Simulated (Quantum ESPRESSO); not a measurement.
## Angle-resolved view of the (111) face of fcc Al (8-atom slab)

Aim: the bands that angle-resolved photoemission would see on the (111) face of fcc Al (8-atom slab), and the vacuum level.

From the literature, measured:
- Work function, clean Al(111): 4.24 eV (quoted literature experimental value). Quoted in “Microstructure, Corrosion and Mechanical Properties of TiC Particles/Al-5Mg Composite Fillers for Tungsten Arc Welding of 5083 Aluminum Alloy”, 2019, pmc:6766326.

Method: DFT, PBEsol, plane waves, ultrasoft GBRV pseudopotentials, scalar-relativistic, in Quantum ESPRESSO 7.5.

Most raw output is cut from this account.

### 1. Set-up

The cell holds 8 atoms: 8 Al. Cell: a = 2.864 Å, b = 2.864 Å, c = 30.368 Å, α = 90.0°, β = 90.0°, γ = 60.0°. It derives from Al. How the cell was made: stoichiometric; both faces alike; layers: 8. Regions: L1, 1 atom (1 Al); L2, 1 atom (1 Al); L3, 1 atom (1 Al); mid, 2 atoms (2 Al); rest, 3 atoms (3 Al). Vacuum lies along c.

### 2. Relaxing the atoms

Levels and vacuum steps follow bond lengths, so the atoms are relaxed first. 2 atoms are held to stand for the bulk.

The input, relax.in:

```
&control
  calculation = 'relax'
  prefix = 'pes'
  outdir = './tmp'
  pseudo_dir = './pp'
  tprnfor = .true.
  nstep = 45
  forc_conv_thr = 0.00117
/
&system
  ibrav = 0
  nat = 8
  ntyp = 1
  ecutwfc = 40.0
  ecutrho = 200.0
  occupations = 'smearing'
  nbnd = 20
  smearing = 'fd'
  degauss = 0.00367
/
&electrons
  conv_thr = 4.8e-08
  mixing_beta = 0.3
  electron_maxstep = 120
  mixing_mode = 'local-TF'
/
&ions
/
ATOMIC_SPECIES
Al 26.9815 al_pbesol_v1.uspp.F.UPF
CELL_PARAMETERS angstrom
 2.863782464 0.000000000 0.000000000
 1.431891232 2.480108365 0.000000000
 0.000000000 0.000000000 30.367880132
ATOMIC_POSITIONS crystal
Al 0.000000000 0.000000000 0.769493295
Al 0.666666667 0.666666667 0.692495210
Al 0.333333333 0.333333333 0.615497126
Al 0.000000000 0.000000000 0.538499042 0 0 0
Al 0.666666667 0.666666667 0.461500958 0 0 0
Al 0.333333333 0.333333333 0.384502874
Al 0.000000000 0.000000000 0.307504790
Al 0.666666667 0.666666667 0.230506705
K_POINTS automatic
12 12 1 0 0 0
```

Launch:

```
$ OMP_NUM_THREADS=1 mpirun -n 4 pw.x -nk 4 -in relax.in > relax.out
```

It took 3.6 min on 4 MPI ranks of Intel Xeon Platinum 8259CL at 2.50GHz (Skylake/Cascade Lake), shared host; 14 min of CPU time.

Relaxation path:

```csv
step,energy less that of the first step (eV),largest force (eV/Å)
1,0.0000,0.0663
2,-0.0002,0.0595
3,-0.0004,0.0524
4,-0.0007,0.0426
5,-0.0011,0.0368
6,-0.0015,0.0430
7,-0.0020,0.0503
8,-0.0025,0.0651
9,-0.0030,0.0763
10,-0.0037,0.0804
11,-0.0048,0.0782
12,-0.0063,0.0640
13,-0.0075,0.0966
```

The atoms that moved most (Å):

```csv
atom,dx,dy,dz,length
Al8,0.000,0.000,0.117,0.117
Al1,0.000,0.000,-0.117,0.117
Al2,0.000,0.000,-0.096,0.096
Al7,0.000,0.000,0.096,0.096
Al6,0.000,0.000,0.038,0.038
Al3,0.000,0.000,-0.038,0.038
```

The relaxed structure:

```cif
data_structure
_symmetry_space_group_name_H-M 'P 1'
_symmetry_Int_Tables_number 1
_cell_length_a 2.8638
_cell_length_b 2.8638
_cell_length_c 30.3679
_cell_angle_alpha 90.000
_cell_angle_beta 90.000
_cell_angle_gamma 60.000
_cell_volume 215.69
loop_
_atom_site_label
_atom_site_type_symbol
_atom_site_fract_x
_atom_site_fract_y
_atom_site_fract_z
_atom_site_occupancy
Al1 Al 0.00000 0.00000 0.76565 1
Al2 Al 0.66667 0.66667 0.68932 1
Al3 Al 0.33333 0.33333 0.61424 1
Al4 Al 0.00000 0.00000 0.53850 1
Al5 Al 0.66667 0.66667 0.46150 1
Al6 Al 0.33333 0.33333 0.38576 1
Al7 Al 0.00000 0.00000 0.31068 1
Al8 Al 0.66667 0.66667 0.23435 1
```

This step gave:

| Quantity | Value |
| --- | --- |
| free energy | -724.5536 eV |
| Fermi energy | 3.182 eV |

The relaxation ends 0.9 meV an atom lower, with a reported largest force of 0.097 eV/Å.

### 3. Self-consistent run

The self-consistent run comes first.

The input, scf.in:

```
&control
  calculation = 'scf'
  prefix = 'pes'
  outdir = './tmp'
  pseudo_dir = './pp'
  tprnfor = .true.
/
&system
  ibrav = 0
  nat = 8
  ntyp = 1
  ecutwfc = 40.0
  ecutrho = 200.0
  occupations = 'smearing'
  nbnd = 21
  smearing = 'fd'
  degauss = 0.00367
/
&electrons
  conv_thr = 4.8e-08
  mixing_beta = 0.3
  electron_maxstep = 120
  mixing_mode = 'local-TF'
/
ATOMIC_SPECIES
Al 26.9815 al_pbesol_v1.uspp.F.UPF
CELL_PARAMETERS angstrom
 2.863782690 0.000000000 0.000000000
 1.431891350 2.480107410 0.000000000
 0.000000000 0.000000000 30.367883900
ATOMIC_POSITIONS crystal
Al 0.000000000 0.000000000 0.765645370
Al 0.666666670 0.666666670 0.689324720
Al 0.333333330 0.333333330 0.614240800
Al 0.000000000 0.000000000 0.538499040
Al 0.666666670 0.666666670 0.461500960
Al 0.333333330 0.333333330 0.385759200
Al 0.000000000 0.000000000 0.310675280
Al 0.666666670 0.666666670 0.234354630
K_POINTS automatic
18 18 1 0 0 0
```

Launch:

```
$ OMP_NUM_THREADS=1 mpirun -n 4 pw.x -nk 4 -in scf.in > scf.out
```

Elapsed: 52 s, on 4 MPI ranks; 3.4 min of CPU time.

Numbers from this step:

| Item | Value |
| --- | --- |
| free energy | -724.5218 eV |
| Fermi energy | 3.231 eV |

### 4. Planar potential and vacuum level

pp.x writes the bare plus Hartree potential and average.x takes its planar mean, whose flat part in the vacuum is the vacuum level.

The input, pp.in:

```
&inputpp
  prefix = 'pes'
  outdir = './tmp'
  filplot = 'v.dat'
  plot_num = 11
/
```

The input, average.in:

```
1
v.dat
1.0
400
3
3.779
```

Launch:

```
$ OMP_NUM_THREADS=1 pp.x -in pp.in > pp.out
$ OMP_NUM_THREADS=1 average.x < average.in > average.out
```

The job ended after 2.7 s (1 MPI rank).

Numbers from this step:

```
work function, upper face : 4.136 eV
work function, lower face : 4.136 eV
```

The planar mean, electrostatic potential oscillates, so the rows of the table below give means over windows of 2.28 Å about each position, cut where the curve ends. Its maxima inside the range that stand out by 2 % of the span (Å: eV): 8.3: -0.519, 10.6: -0.728, 12.8: -0.639, 15.2: -0.409, 17.5: -0.639, 19.8: -0.728, 22.1: -0.519. Its minima: 7.1: -13.7, 9.4: -13.8, 11.7: -13.8, 14.0: -13.8, 16.3: -13.8, 18.7: -13.8, 21.0: -13.8, 23.2: -13.7.

From the Fermi level. The planar mean, electrostatic potential by z; means over each step:

z (Å), planar mean, electrostatic potential (eV) and a bar from the least value:
```
     1.14        4.1 ##############################
     3.42        4.1 ##############################
     5.70        0.4 ####################
     7.98       -6.6 #
    10.26       -6.8 
    12.54       -6.7 
    14.82       -6.5 #
    17.10       -6.7 
    19.38       -6.8 
    21.66       -6.6 #
    23.94       -4.7 ######
    26.22        4.0 ##############################
    28.50        4.1 ##############################
```

### 5. Bands by layer

The bands are solved at chosen points on the fixed potential, and their plane-wave coefficients give each state's share by layer.

bands.in, as its differences from scf.in of step 3:

```diff
@@ -1,3 +1,3 @@
 &control
-  calculation = 'scf'
+  calculation = 'bands'
   prefix = 'pes'
@@ -5,3 +5,3 @@
   pseudo_dir = './pp'
-  tprnfor = .true.
+  verbosity = 'high'
 /
@@ -23,2 +23,3 @@
   mixing_mode = 'local-TF'
+  diago_full_acc = .true.
 /
@@ -39,3 +40,12 @@
 Al 0.666666670 0.666666670 0.234354630
-K_POINTS automatic
-18 18 1 0 0 0
+K_POINTS crystal
+48
+ -0.33333333 0.33333333 0.00000000 1
+ -0.36666667 0.31666667 0.00000000 1
+ -0.40000000 0.30000000 0.00000000 1
+ -0.43333333 0.28333333 0.00000000 1
+ -0.46666667 0.26666667 0.00000000 1
+ 0.50000000 0.25000000 0.00000000 1
+ ! [... 40 more points ...]
+ -0.36666667 0.26666667 0.00000000 1
+ -0.35000000 0.30000000 0.00000000 1
```

Launch:

```
$ OMP_NUM_THREADS=1 mpirun -n 4 pw.x -nk 4 -in bands.in > bands.out
```

Elapsed: 32 s, on 4 MPI ranks; 2.1 min of CPU time.

A(k,E), total over k along the path and E. Zero: Fermi level.

Ten even steps from '0' (0.0 eV⁻¹) to '9' (6.5 eV⁻¹), each cell a mean:
```
543345100122122100221321012226
234454110000100000233112346253
534661011000000012132132211334
113452001200000110032421001611
244530100022222100122231245442
434620010000000001113423421454
457401011000000011002231012354
577111001200000110023222323166
875110100022222100102223321357
881101010000000001112421123358
942111011000000011010423443448
831110101200000110101243235459
222101010022222101101155554573
121111001000000011011133455740
032110101200000210111125558400
012211110022222100101137973000
003111011000000001011223210000
002311101100000120111121000000
001221110121112101111230000000
000211111001210011012300000000
000131111100000120212200000000
000032110121112102122100000000
```
Columns: k along the path (Å⁻¹) from 0 to 3.46; rows upwards: E (eV) from -7.7 to 1.50.

A(k,E), top over k along the path and E. Zero: Fermi level.

Ten even steps from '0' (0.01 eV⁻¹) to '9' (1.53 eV⁻¹), each cell a mean:
```
554455100132223200222322113326
345573210001110001234223456263
644861012000000012142133311335
114642001200000220033422001521
365620200133233100133231245553
645620120000100001214424421466
458311012000000012003232123454
586111001200000220023323333265
984120200122222100212333331348
971101120000100001112431124359
932111112000000012020433443459
631120201200000220201253235567
222111020122223101101255655662
021111012000100011011134466730
033120201210000210111126667300
012211110023222101111136752000
003121011000100012021222100000
002311202100000120112120000000
000321110122112201111320000000
000222111001210012112300000000
000132111200000121213200000000
000022110132123202122100000000
```
Columns: k along the path (Å⁻¹) from 0 to 3.46; rows upwards: E (eV) from -7.7 to 1.50.

A(k,E), middle over k along the path and E. Zero: Fermi level.

Ten even steps from '0' (0.01 eV⁻¹) to '9' (2.83 eV⁻¹), each cell a mean:
```
521233100011111100121211001116
233444110000000000223111235143
433541011000000001121021111323
012352000100000110022211001610
122430100011111000122121244431
123620010000000000112313420331
346401011000000011002121012344
577101001100000110013211221155
765110100022122100101211110246
671101010000000000001420012257
731100001000000001010322232446
931110100100000110101242224449
211001010011111000001145543464
121101001000000001010133344650
032110100100000110111124447500
011101010011111000101026884000
003111011000000001010113310000
002211101100000120101121000000
001221010121112100111220000000
000311111001110001012210000000
000121101100000110112200000000
000021110011111101022100000000
```
Columns: k along the path (Å⁻¹) from 0 to 3.46; rows upwards: E (eV) from -7.7 to 1.50.

Peaks of A(k,E) at the labelled points: for each region the eleven nearest the zero at most, each over 6 % of that point's highest, and the highest may be left out; weight and spread sum the levels within three half widths or 0.3 eV, so near peaks share levels. Peaks of the spectral function, the first 40 of 66 rows:

```csv
point,weight on,E (eV),A (1/eV),weight near the peak,rms spread of levels (eV)
K,total,-3.3,11.22,6,0.123
K,total,-3.08,10.71,6,0.123
K,total,-2.5,8.231,3,0.07
K,total,-1.98,8.645,3,0.048
K,total,-1.38,6.957,2,0
K,total,-0.82,3.859,1,0
K,total,-0.52,3.708,1,0
K,total,0.5,6.597,2,0
K,total,1.38,8.685,3,0.036
K,top,-3.28,1.545,1.131,0.116
K,top,-3.06,2.585,1.131,0.116
K,top,-2.5,2.49,0.926,0.07
K,top,-1.98,2.289,0.746,0.042
K,top,-1.38,1.341,0.371,0
K,top,-0.82,1.325,0.358,0
K,top,-0.52,1.282,0.354,0
K,top,0.5,1.792,0.544,0
K,top,1.38,2.218,0.741,0.031
K,middle,-3.3,6.146,2.504,0.107
K,middle,-3.1,3.265,2.504,0.107
K,middle,-2.5,2.86,1.025,0.069
K,middle,-1.94,3.518,1.304,0.051
K,middle,-1.38,2.821,0.82,0
K,middle,-0.82,0.574,0.115,0
K,middle,-0.5,0.675,0.17,0
K,middle,0.5,2.231,0.673,0
K,middle,1.36,3.894,1.381,0.038
Γ,total,-6.54,3.208,1,0
Γ,total,-5.14,3.202,1,0
Γ,total,-3.88,3.215,1,0
Γ,total,-2.18,3.206,1,0
Γ,total,-0.48,3.205,1,0
Γ,total,1.16,3.218,1,0
Γ,top,-6.54,0.878,0.274,0
Γ,top,-5.14,0.897,0.28,0
Γ,top,-3.88,0.911,0.283,0
Γ,top,-2.18,0.904,0.282,0
Γ,top,-0.48,0.945,0.295,0
Γ,top,1.16,0.977,0.304,0
Γ,middle,-6.54,1.319,0.413,0
```

States with weight above 0.08 nearest the zero at K of the zone, within the window kept, -8.0 to 1.5 eV (levels that the program groups as degenerate share a row):

```csv
E (eV),"weight, total","weight, top","weight, middle"
-2.64,1.00,0.30,0.33
-2.50,2.00,0.62,0.69
-1.99,2.00,0.58,0.66
-1.88,1.00,0.16,0.65
-1.38,2.00,0.37,0.82
-0.83,1.00,0.36,0.12
-0.51,1.00,0.35,0.17
0.50,2.00,0.54,0.67
1.32,1.00,0.16,0.62
1.40,2.00,0.58,0.76
```

States with weight above 0.08 nearest the zero at Γ of the zone, within the window kept, -8.0 to 1.5 eV (levels that the program groups as degenerate share a row):

```csv
E (eV),"weight, total","weight, top","weight, middle"
-7.78,1.00,0.28,0.33
-6.53,1.00,0.27,0.41
-5.13,1.00,0.28,0.27
-3.87,1.00,0.28,0.29
-2.19,1.00,0.28,0.38
-0.49,1.00,0.29,0.28
1.16,1.00,0.30,0.27
```

States with weight above 0.08 nearest the zero at M of the zone, within the window kept, -8.0 to 1.5 eV (levels that the program groups as degenerate share a row):

```csv
E (eV),"weight, total","weight, top","weight, middle"
-3.86,1.00,0.29,0.33
-3.77,1.00,0.21,0.52
-3.19,1.00,0.21,0.36
-2.88,1.00,0.28,0.25
-2.09,1.00,0.30,0.27
-1.62,1.00,0.28,0.33
-0.67,1.00,0.21,0.53
-0.65,1.00,0.31,0.35
0.64,1.00,0.30,0.26
0.74,1.00,0.27,0.26
```

### 6. Summary of results

```yaml
work_function: 4.14 eV
```

In words: The Fermi level of the (111) face of fcc Al (8-atom slab) lies 4.14 eV below the vacuum. No level with weight over 0.3 between −3.0 and 1.5 eV at the labelled points has over 36 % of its weight in the top region and under 6 % in the middle, the test used here for a surface state; levels near these limits can still be surface states of a thicker slab. Against experiment, the work function is 4.14 eV here and 4.24 eV measured (quoted in “Microstructure, Corrosion and Mechanical Properties of TiC Particles/Al-5Mg Composite Fillers for Tungsten Arc Welding of 5083 Aluminum Alloy”, 2019, pmc:6766326), 0.10 eV lower in the calculation. Small or evenly spaced maxima in the DOS and spectra can be ripples of the k-mesh or the slab's few quantum-well levels.

[Logs are printed without paths, hosts, clocks, repeated set-up lines and the standing remarks that a program may print on its own settings, such as how far it seeks lower states.]

[Hosts, paths, dates, database ids (printed as entryN), source tags and the programs' standing remarks are cut or masked in the printed files.]

[Maps of the electrostatic potential energy from the unnamed code leave out the sawtooth potential of an applied field or a dipole correction, so their vacuum need not be flat; work functions include it.]
